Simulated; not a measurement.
# Charge state −1 of Lu_Al in AlN (P6_3mc), part 2 of 2

One charge state (−1) of a substitutional impurity in AlN (P6_3mc), run in a cell of 72 host atoms with 1 Al taken out and 1 Lu put in.

Plane-wave PAW DFT, r2SCAN; relaxation and single points of a defect supercell at fixed charge in a uniform background.

So far: The structure; Relaxation, r2SCAN.

### Step 2. Relaxation, r2SCAN (continued)

Level of this step: plane-wave PAW DFT, r2SCAN; relaxation of all atoms of a defect supercell at fixed charge in a uniform background; PAW set soft_1.

Relaxation path:

```csv
step,energy less that of the first step (eV),largest force component (eV/Å)
1,0.0000,9.3113
2,-3.6105,2.8152
3,-4.8547,0.6441
4,-4.9212,0.7971
5,-5.0320,0.5410
6,-3.7938,3.4700
7,-5.1224,0.4636
8,-5.1381,0.1416
9,-5.1416,0.0689
10,-5.1382,0.1572
11,-5.1429,0.0051
```

Relaxation steps 6, 10 were tried and not accepted.

The atoms that moved most (Å, from the sites as typed, ahead of the random displacement, the mean shift of all atoms taken out):

```csv
atom,dx,dy,dz,length
N43,-0.047,0.230,-0.143,0.274
N35,0.171,-0.152,-0.145,0.271
N40,-0.016,-0.012,0.240,0.241
N11,-0.191,-0.108,-0.069,0.230
Al66,0.008,-0.099,0.033,0.105
Al58,-0.082,0.056,0.030,0.104
N67,0.066,0.040,-0.057,0.096
Al33,0.039,-0.032,-0.071,0.087
```

The largest force component ends at 0.0051 eV/Å, within the tolerance of 0.02 eV/Å. The energy fell by 5.14 eV, counted from the randomly displaced start.

Neighbours of Lu34 at the end:

```csv
atom,distance (Å)
N35,2.108
N43,2.111
N11,2.172
N40,2.173
Al66,2.967
Al58,2.968
N36,3.018
Al41,3.108
Al33,3.111
Al45,3.126
Al37,3.127
Al9,3.129
Al26,3.141
Al42,3.141
```

### Step 3. Single point

Defect states can disperse in a cell of this size, so the energy is taken again at a 2×2×2 shifted mesh, on the relaxed structure. This run also reports how far each state near the gap is spread, and the spin density at the nuclei.

The sampling is now a 2×2×2 shifted mesh.

Contents of qm1_M1.point/input.yaml:

```yaml
crystal:
  checkpoint: "../qm1_M1.relax.run"
  host: checkpoint
total_charge: -1
basis:
  ecutwfc: 500
  xc_grid: 2
hamiltonian:
  xc: r2scan
  pseudopotentials: { kind: paw, paw: { folder: soft_1 } }
kpoints:
  mp_grid: { grid: [2, 2, 2], shift: [0.5, 0.5, 0.5] }
magnetization:
  spin_polarized: true
  initial_magnetization: 1
  spin_locking: { lock_magnetization: hard }
scf:
  occupations: { method: fermi_dirac, width: 0.01 }
  max_iter: 100
output:
  forces: true
  eigenvalues: true
  charged_corrections:
    epsilon: [4.49, 4.49, 4.72]
    static_epsilon: [8.15, 8.15, 9.65]
    defect_position: [0.444444, 0.555556, 0.499602]
  eigenstates: { localisation: true }
  populations: true
  efg: {}
  band_densities: [{ bands: [v1, v1] }, { bands: [c1, c1] }]
  write_density: true
  write_potential: true
  volumetric_format: npy
checkpoint:
  read: "../qm1_M1.relax.run"
  write: "../qm1_M1.point.run"
  compress: false
  write_wavefunctions: false
  write_every: 100000
```

Launch:

```console
$ dft run input.yaml --threads 4 --pin off --max-ram 7536MiB --backend cpu --events-out ev --progress --plain --runs-dir out
```

Numbers of over 12 decimals in the logs are rounded to 6 here.

What it wrote:

```text
[...]
crystal.checkpoint: the structure is that of <dir>, a `relax` run, at its step 11: its result, under r2scan at a charge of -1 e; 72 atoms read, 0 with a starting moment; crystal.structure_sha256 for this input is
Lu: projections on atomic orbitals take those of the free atom [Kr 4d10] 4f14 5s2 5p6 5d1 6s2, of charge +0.00 (hamiltonian.pseudopotentials.projection_atoms); the dataset's partial waves leave at most 4.6e-5 of an orbital's norm unspanned inside its sphere
Lu: output.efg is read without spin–orbit coupling, which moves field gradients at and beside such atoms by some per cent and up to a factor of two; PAW files take it under magnetization.noncollinear and magnetization.spin_orbit
[...]
Crystal: 72 atoms, lattice volume = 748.907 Å³
Basis set: ecut = 500 eV, 18913 PW (Γ), exchange–correlation on 144×144×150 points (8 copies of the dense FFT grid, shifted against one another)
Bands: 228, of which v1, the nominal top of the filled ones, is band 156 counted from 1 (155 counted from 0)
Symmetry: 1 space group operations
[...]
k-points: 4 of 8 (time reversal used)
[...]
Stability of the state it starts from, as read at its close in the collinear treatment: not read, because the mixer in use, unlike msr1, does not test its closes by its own steps (another_mixer); its run was given moments
Starting moments: Σ|m| = 1 μB on 72 of 72 sites; this step starts from the density that it was given
[...]
SCF iter  10: F=-47616.018084 eV  HF=-47616.018084 eV  |F-HF|=1.16e-10  |Δ(HF+E_count)|=  5.82e-11  Δρ=4.85e-7 (↑4.85e-7 ↓4.62e-7)  dr2=4.57e-9  dr2_τ=4.62e-11  dr2_m=1.17e-10  M=1.000 μB ∫|m|=1.079 μB  ethr=6.31e-12  ⟨swp⟩=6.5  Hψ=7761  notcnv=0
SCF 1 converged in 10 iterations: F = -47616.018084 eV  dr2 = 4.57e-9
[...]
this state was not tested for a lower state beside it, because the mixer in use, unlike msr1, does not test its closes by its own steps (another_mixer; see scf.mixing.algorithm and scf.lower_state_search)
SCF converged after 10 iterations
Magnetization: 1.0000 μB (156.0000 up, 155.0000 down)
Absolute magnetization: 1.0833 μB (∫|ρ↑−ρ↓|, with the PAW one-centre terms)
[...]
Per-site moments (μB) at R_I (Å): [(7.866454163367623e-6, 0.775726), (0.00046964, 0.762189), (0.0010531, 0.777181), [... 69 left out ...]
Free energy (F): -47616.018084 eV
[...]
Internal energy: -47616.018084 eV  (E = F + TS)
E sigma→0 (E₀):  -47616.018084 eV
Fermi energy:    12.248040 (↑ 12.281817, ↓ 10.167616) eV
[...]
--- Forces (eV/Å), atoms counted from 1 ---
  atom   1  Al     0.02794777    -0.01435888    -0.03266730
  atom   2  Al    -0.02488648     0.00453364    -0.01246412
  [... 6 atoms left out ...]
  atom   9  Al     0.02345024    -0.02716359    -0.03186247
  [... 1 atom left out ...]
  atom  11  N      0.02638364    -0.02365238     0.01961041
  [... 22 atoms left out ...]
  atom  34  Lu     0.01244297     0.02108340    -0.01644878
  atom  35  N      0.00335093    -0.01192493     0.04898105
  atom  36  N     -0.04885938     0.02914800     0.02973524
  [... 3 atoms left out ...]
  atom  40  N     -0.04089803     0.01563162     0.01565251
  [... 2 atoms left out ...]
  atom  43  N      0.01591463    -0.04728764     0.00501134
  [... 1 atom left out ...]
  atom  45  Al     0.02598270    -0.00921746    -0.01228957
  [... 12 atoms left out ...]
  atom  58  Al    -0.01255011     0.01061992    -0.00624911
  [... 7 atoms left out ...]
  atom  66  Al     0.00385365    -0.00411611    -0.01398274
  [... 6 atoms left out ...]
  max |Σ_I F_I| component: 9.84e-3 eV/Å
--- PAW observables at the nuclei: V_zz in 10²¹ V/m², potentials from the cell's mean, atoms counted from 1 ---
  [... 16 lines on atoms farther from the defect left out ...]
  atom   9  Al V_zz =    +0.504985   η = 0.3789   by run symmetry: allowed
            electrostatic potential = -1231.288088 V   contact ρ = 10108.195074 e/Å³   contact ρ_s (e/Å³): all electrons +0.002799, valence +0.002884
  [... 2 lines on atoms farther from the defect left out ...]
  atom  11  N  V_zz =    -2.313015   η = 0.0413   by run symmetry: allowed
[...]
atom  34  Lu V_zz =   -18.045948   η = 0.6032   by run symmetry: allowed
[...]
atom  35  N  V_zz =    -2.639844   η = 0.2643   by run symmetry: allowed
[...]
atom  36  N  V_zz =    +0.391494   η = 0.0714   by run symmetry: allowed
[...]
atom  40  N  V_zz =    -2.047025   η = 0.2489   by run symmetry: allowed
[...]
atom  43  N  V_zz =    -2.609983   η = 0.2713   by run symmetry: allowed
[...]
atom  45  Al V_zz =    -0.897433   η = 0.3979   by run symmetry: allowed
[...]
atom  58  Al V_zz =    +0.968476   η = 0.3737   by run symmetry: allowed
[...]
atom  66  Al V_zz =    +0.965513   η = 0.4313   by run symmetry: allowed
[...]
F Makov-Payne    = n/a  (the rows are of the electrons' constant alone; dft place-levels tells what screens the charge)
[...]
--- Band table (eV; the first three rows and the last of 8) ---
[...]
[... further k-points left out ...]
--- Löwdin populations: 72 sites ---
  site symbol       q [e]    m [muB]
     0     Al      1.8682     0.0005
     1     Al      1.8810     0.0067
  [... 6 atoms left out ...]
     8     Al      1.8757     0.0029
  [... 1 atom left out ...]
    10      N      6.0287     0.0296
  [... 22 atoms left out ...]
    33     Lu     24.3051     0.2411
    34      N      5.9942     0.0241
    35      N      6.0524    -0.0006
  [... 3 atoms left out ...]
    39      N      6.0028     0.0107
  [... 2 atoms left out ...]
    42      N      5.9951     0.0247
  [... 1 atom left out ...]
    44     Al      1.8776     0.0035
  [... 12 atoms left out ...]
    57     Al      1.9761     0.1594
  [... 7 atoms left out ...]
    65     Al      1.9764     0.1603
  [... 6 atoms left out ...]
  spilling = 0.008111 (of n_electrons = 311.000000)
--- Band densities, each state counted as filled ---
  window                                       electrons  max residual (eV)  cut levels
  bands: [v1, v1]                    1.000000 + 1.000000             2.3e-4           0
  bands: [c1, c1]                    1.000000 + 1.000000             2.5e-4           0
```

Run time: 3.3 min. Hardware: 4 threads of Arm Neoverse V2, shared host; peak memory 4.8 GiB.

Under r2SCAN at a 2×2×2 shifted mesh the largest force component on this structure is 0.07 eV/Å.

From eigenstates.tsv, first k-point; energies on the run's zero. The participation number counts the atoms that a state is spread over, of 72; bands count from 0.

```
spin  band  energy (eV)  occupation  participation  largest share on  share
down   149        6.892        1.00           31.0               N11   0.08
down   150        6.949        1.00           38.2               N11   0.05
down   151        7.050        1.00           26.8              Lu34   0.11
down   152        7.095        1.00           15.8               N40   0.16
down   153        7.351        1.00           12.9               N43   0.14
down   154        7.541        1.00            7.5               N35   0.27
down   155       13.004        0.00           26.6              Lu34   0.14
down   156       13.090        0.00           33.3              Lu34   0.12
down   157       13.297        0.00           54.8              Lu34   0.06
down   158       13.346        0.00           56.3              Lu34   0.06
down   159       13.395        0.00           58.5              Lu34   0.06
  up   150        6.930        1.00           38.7               N11   0.05
  up   151        7.029        1.00           26.9              Lu34   0.10
  up   152        7.077        1.00           17.8               N40   0.13
  up   153        7.321        1.00           13.6               N43   0.14
  up   154        7.514        1.00            7.6               N35   0.27
  up   155       11.690        1.00           10.3              Lu34   0.19
  up   156       13.021        0.00           24.3              Lu34   0.15
  up   157       13.172        0.00           46.9              Lu34   0.09
  up   158       13.277        0.00           47.0              Lu34   0.08
  up   159       13.355        0.00           51.1              Lu34   0.08
  up   160       13.424        0.00           64.0               N32   0.03
```

Under r2SCAN at the first k-point of a 2×2×2 shifted mesh, the highest filled state is spin up, spread over 10 of 72 atoms, and the lowest empty one, 1.31 eV above it, is spin down, spread over 27 of 72 atoms.

Valence electrons by atom (Löwdin), nearest atoms first, with the excess over far atoms of the same element, which can also hold differences between inequivalent host sites (the log counts sites from 0):

```csv
atom,distance from the centre (Å),electrons,excess
Lu34,0.07,24.305,-
N11,2.12,6.029,-0.050
N40,2.14,6.003,-0.076
N35,2.15,5.994,-0.084
N43,2.15,5.995,-0.083
Al66,3.02,1.976,0.106
Al58,3.03,1.976,0.106
N36,3.05,6.052,-0.026
```

The largest moments in the atoms' spheres: Lu34 0.05, N67 0.04, N72 0.03, N64 0.03, N43 0.02, N35 0.02 μB.

Isotropic hyperfine couplings from the contact spin densities (Fermi contact term with core polarisation, no dipolar part), the largest:

| atom | isotope | distance from the centre (Å) | contact spin density (e/Å³) | A (MHz) |
| --- | --- | --- | --- | --- |
| Lu34 | 175Lu | 0.07 | 2.81 | 212.2 |
| Al58 | 27Al | 3.03 | 0.295 | 50.9 |
| Al66 | 27Al | 3.02 | 0.292 | 50.5 |
| N67 | 14N | 3.72 | 0.808 | 38.7 |
| Al53 | 27Al | 5.35 | 0.215 | 37.2 |
| Al61 | 27Al | 5.35 | 0.212 | 36.7 |
| N72 | 14N | 3.69 | 0.530 | 25.4 |
| N64 | 14N | 3.69 | 0.521 | 24.9 |
| Al18 | 27Al | 5.37 | 0.130 | 22.5 |
| Al13 | 27Al | 3.13 | 0.127 | 22.0 |

Spin density in the ac plane at fractional y = 0.556, through the centre, with atoms of Al and N and Lu within 0.45 Å of it.

Ten even steps from '_' (-0.38 × 1e-2 e/Å³) to '@' (8.12 × 1e-2 e/Å³), each cell a mean:
```
____________________________________________________
____________________________________________________
____________________________________________________
____________________________________________________
____________________________________________....____
__________________....____..______________........__
____________________....--..________..--........____
______________________..::__________..**##..________
______________________..____..::--..__..--..________
____________________....__..--****++::______________
______________________..__..==%%@@%%++..____________
__________________..--::..__::++##**==..____________
__________________==@@--::..__..::::..______________
__________________..--__....________________________
____________________________________________________
____________________________________________________
____________________________________________________
____________________________________________________
____________________________________________________
____________________________________________________
____________________________________________________
____________________________________________________
____________________________________________________
____________________________________________________
```
Columns run along a (9.3 Å), rows up along c (10.0 Å). Atoms in or near the plane, at fractional coordinates: Al at (0.10, 0.50), N at (0.11, 0.19), Al at (0.11, 0.00), N at (0.11, 0.69), Lu at (0.45, 0.50), N at (0.44, 0.19), Al at (0.44, 0.00), N at (0.44, 0.71), Al at (0.77, 0.50), N at (0.78, 0.19), Al at (0.78, 0.00), N at (0.78, 0.70).

Electrostatic potential energy in the ac plane at fractional y = 0.556, through the centre, with atoms of Al and N and Lu within 0.45 Å of it. With pseudopotentials it is smooth inside the atoms' cores, unlike the true potential.

Values in eV, 13 rows by 16 columns, each cell a mean:
```
  1  -1  -2   3   9   5  -2   0  -1   9   8  -2   1  -3   6   9
  9   7   7   9  10  10   8   6   9  10  10   8   6   8  10  10
  8   9   9   7   2   6   6   3   8   3   3   9   8   9   6   3
  4 -25 -22   4   2   5 -21 -36  -3   2   3  -3 -32 -14   4   1
  7 -17 -14   8  10  10   1  -6   7  10  10   3 -18  -4  10   9
  3  -1  -2   6  10   5 -15 -25  -9   8   9   0   0  -1   9  10
 -3   8   3   1   9  -1 -37 -42 -29   5   6  -1   9  -2   7   9
  6  -1   0   8  11   7  -9 -18  -4   9  10   3  -1   3  10  10
  9  10  10   9   8   9   9   9   9   9   9  10  11  10   8   7
  6  -4  -1   5   0   5   0  -7   6   2   2   6  -4   3   2  -1
  3 -33 -27   6   6   7 -20 -36  -2   6   6  -5 -38 -18   7   6
  8  -4  -2   9  10   9   2  -3   6  10  10   5  -6   2  10  11
 -2   4   2   0   9   3  -1   5  -3   8   8  -3   5  -2   4   9
```
Columns run along a (9.3 Å; values clipped at the 3rd and 97th percentile), rows up along c (10.0 Å). Atoms in or near the plane, at fractional coordinates: Al at (0.10, 0.50), N at (0.11, 0.19), Al at (0.11, 0.00), N at (0.11, 0.69), Lu at (0.45, 0.50), N at (0.44, 0.19), Al at (0.44, 0.00), N at (0.44, 0.71), Al at (0.77, 0.50), N at (0.78, 0.19), Al at (0.78, 0.00), N at (0.78, 0.70).

Valence density in the ac plane at fractional y = 0.556, through the centre, with atoms of Al and N and Lu within 0.45 Å of it. It is the smooth field of the valence electrons, not physical close to the nuclei.

Ten steps, logarithmic in the rise over the least value, from '0' (0 e/Å³) to '9' (32 e/Å³), each cell a mean:
```
10000111110000111110001111
10000111110000111110001111
00000011100000011100000111
00000000000000000000000000
00111000011221000001110000
12332100123443100123332100
13454210124553200134543100
13554210124443100124543100
12443100012321000023432000
01221000001221000011211000
00000000014664200000000000
10000000137997311100000111
10000111136996311100001111
10000111113553111110001111
00000011000111001100000111
00000000000000000000000000
00110000001110000000100000
12332100012332100012321100
23454210124543100124543100
24554210124553100134553100
12443100013432100123432100
01221000001221000012221000
00000000000000000000000000
10000011100000111100000111
```
Columns run along a (9.3 Å), rows up along c (10.0 Å). Atoms in or near the plane, at fractional coordinates: Al at (0.10, 0.50), N at (0.11, 0.19), Al at (0.11, 0.00), N at (0.11, 0.69), Lu at (0.45, 0.50), N at (0.44, 0.19), Al at (0.44, 0.00), N at (0.44, 0.71), Al at (0.77, 0.50), N at (0.78, 0.19), Al at (0.78, 0.00), N at (0.78, 0.70).

From the caveats of place-levels on the r2SCAN run of this state at a 2×2×2 shifted mesh, each cut to its opening words:

- charge −1 (1 μB): its displacements don't fall off away from the defect: farther atoms stand 0.022 Å off the host's places
- charge −1 (1 μB): flagged: stability check not made

### Step 4. Summary of results

```yaml
charge: −1
total_moment: 1.00 μB, locked in the input
energy_gained_in_the_first_finished_relaxation_of_this_state_as_set_up: 5.14 eV, from the randomly displaced start
largest_displacement_from_the_ideal_sites: 0.27 Å
neighbours_of_lu34: N 2.11, N 2.11, N 2.17, N 2.17, Al 2.97, Al 2.97, N 3.02 Å
move_of_lu34_off_its_site: 0.07 Å
highest_filled_state_at_the_first_k_point: spin up, spread over 10 of 72 atoms
lowest_empty_state_at_the_first_k_point: 1.31 eV above it, spin down, spread over 27 of 72 atoms
largest_contact_hyperfine_coupling: 212 MHz (175Lu, Lu34)
```

**Reading.** At charge −1 the cell relaxes by 5.14 eV from its start (a figure that depends in part on that start) in its first finished relaxation; after the last one (r2SCAN) atoms stand up to 0.27 Å from the ideal sites; at the first k-point the highest filled state is spread over 10 of 72 atoms and the lowest empty one lies 1.31 eV above it. place-levels (r2SCAN) holds charge −1 at 1 μB, and puts (0/−1) at 5.26 eV above the valence top, with a gap of 4.88 eV. The energy fell by 5.143 eV from the randomly displaced start; against the sites as typed, N43 ends farthest off, by 0.27 Å, once the mean shift is taken out. Against a neutral run at the same places, place-levels reads the difference in charge as narrow (1.19 Å where it is widest against the cell, wide from 1.40 Å); the carrier so read can be that of either run. Limits: r2SCAN makes the gap too small and tends to spread out bound carriers; spin–orbit coupling, which can matter with heavy atoms, is left out.

[Logs are printed without paths, hosts, clocks, repeated set-up lines and the standing remarks that a program may print on its own settings, such as how far it seeks lower states.]

[Hosts, paths, dates, database ids (printed as entryN), source tags and the programs' standing remarks are cut or masked in the printed files.]

[A defect's name tells the site on which it was built; relaxed atoms can leave that site.]

[For some hosts the program warned that the k-mesh of the response run may be too coarse for force constants and the static dielectric constant; such warnings are not shown here.]
